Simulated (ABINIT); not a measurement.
Two runs on GaS (P6_3/mmc).

Symmetry: P6_3/mmc, No. 194, hexagonal system. The conventional cell has a = 3.585 Å, b = 3.585 Å, c = 15.500 Å, α = 90.00°, β = 90.00°, γ = 120.00°. Nearest to Ga lie 3 S at 2.34 Å and 1 Ga at 2.48 Å. S has 3 Ga at 2.34 Å nearest. Farther neighbours and most contacts between anions are not listed.

```
Ga S
1.0
     3.58500    0.00000    0.00000
    -1.79250    3.10470    0.00000
     0.00000    0.00000   15.50000
Ga S
4 4
Direct
  0.33333 0.66667 0.17000
  0.66667 0.33333 0.67000
  0.33333 0.66667 0.33000
  0.66667 0.33333 0.83000
  0.33333 0.66667 0.60000
  0.66667 0.33333 0.10000
  0.33333 0.66667 0.90000
  0.66667 0.33333 0.40000
```

The cell and positions come from the Crystallography Open Database and are kept as given unless a step says otherwise.

The first (ABINIT, G0W0 on PBE, norm-conserving files, 3×3×1 mesh, 153 bands, screening to 87.1 eV, Godby-Needs plasmon pole) moved the gap on the mesh from 1.64 eV to 2.77 eV.

Question: What gap does the second give (ABINIT, self-consistent COHSEX on PBE, norm-conserving files, 3×3×1 mesh, 153 bands, screening to 87.1 eV, static, carried to self-consistency)?

3.19 eV, that is +0.42 eV from the first. The static self-energy lacks the factor Z, and iterating it weakens the screening, so it overshoots.

A denser mesh or path gives a starting gap of 1.58 eV: the GW mesh misses a band edge, so its gaps are not the fundamental one.

The 3×3×1 mesh is coarse for this cell, which bears on the long-range parts of exchange and screening.

Measured cost of this study's runs, whether or not they are used above (ABINIT, PBE, GaS, 8 atoms, cutoff 45 Ha), on shared hosts:

| run | k-mesh | bands | screening cutoff | frequencies | hardware | runs | wall time |
| --- | --- | --- | --- | --- | --- | --- | --- |
| SCF | 6×6×1 | – | – | – | 4 MPI ranks of AMD EPYC 9R14 (Zen 4) | 1 | 2.2 min |
| states at fixed density | 3×3×1 | 167 | – | – | 3 MPI ranks of AMD EPYC 9R14 (Zen 4) | 1 | 2.3 min |
| screening | 3×3×1 | 153 | 3.2 Ha | plasmon pole | 4 MPI ranks of AMD EPYC 9R14 (Zen 4) | 1 | 90 s |
| G0W0 self-energy | 3×3×1 | 153 | 3.2 Ha | plasmon pole | 4 MPI ranks of AMD EPYC 9R14 (Zen 4) | 1 | 11 s |
| self-consistent COHSEX self-energy, one cycle | 3×3×1 | 153 | 3.2 Ha | – | 4 MPI ranks of AMD EPYC 9R14 (Zen 4) | 6 | 32 to 39 s each |
| screening, one cycle | 3×3×1 | 153 | 3.2 Ha | – | 4 MPI ranks of AMD EPYC 9R14 (Zen 4) | 10 | 17 to 79 s each |

Each time is that of one step. Some steps read the files of earlier runs, which need not all be listed here.

[Paths, hosts, dates, memory and timing lines, banners, echoed tables and standing remarks are left out of the program output.]

[Logs are printed without paths, hosts, clocks, repeated set-up lines and the standing remarks that a program may print on its own settings, such as how far it seeks lower states.]

[Runs of the session that timed out or met a known fault of the program may be left out.]

[Hosts, paths, dates, database ids (printed as entryN), source tags and the programs' standing remarks are cut or masked in the printed files.]

[G0W0 gaps are taken among the corrected bands and points alone; a level outside them can change the order at an edge.]

[Where the unnamed code stands beside ABINIT at settings called matched, ABINIT's density can come from a denser mesh and the files from another edition; pairs whose starting gaps differed by over 0.03 eV were left out, so agreement reads better than it is.]
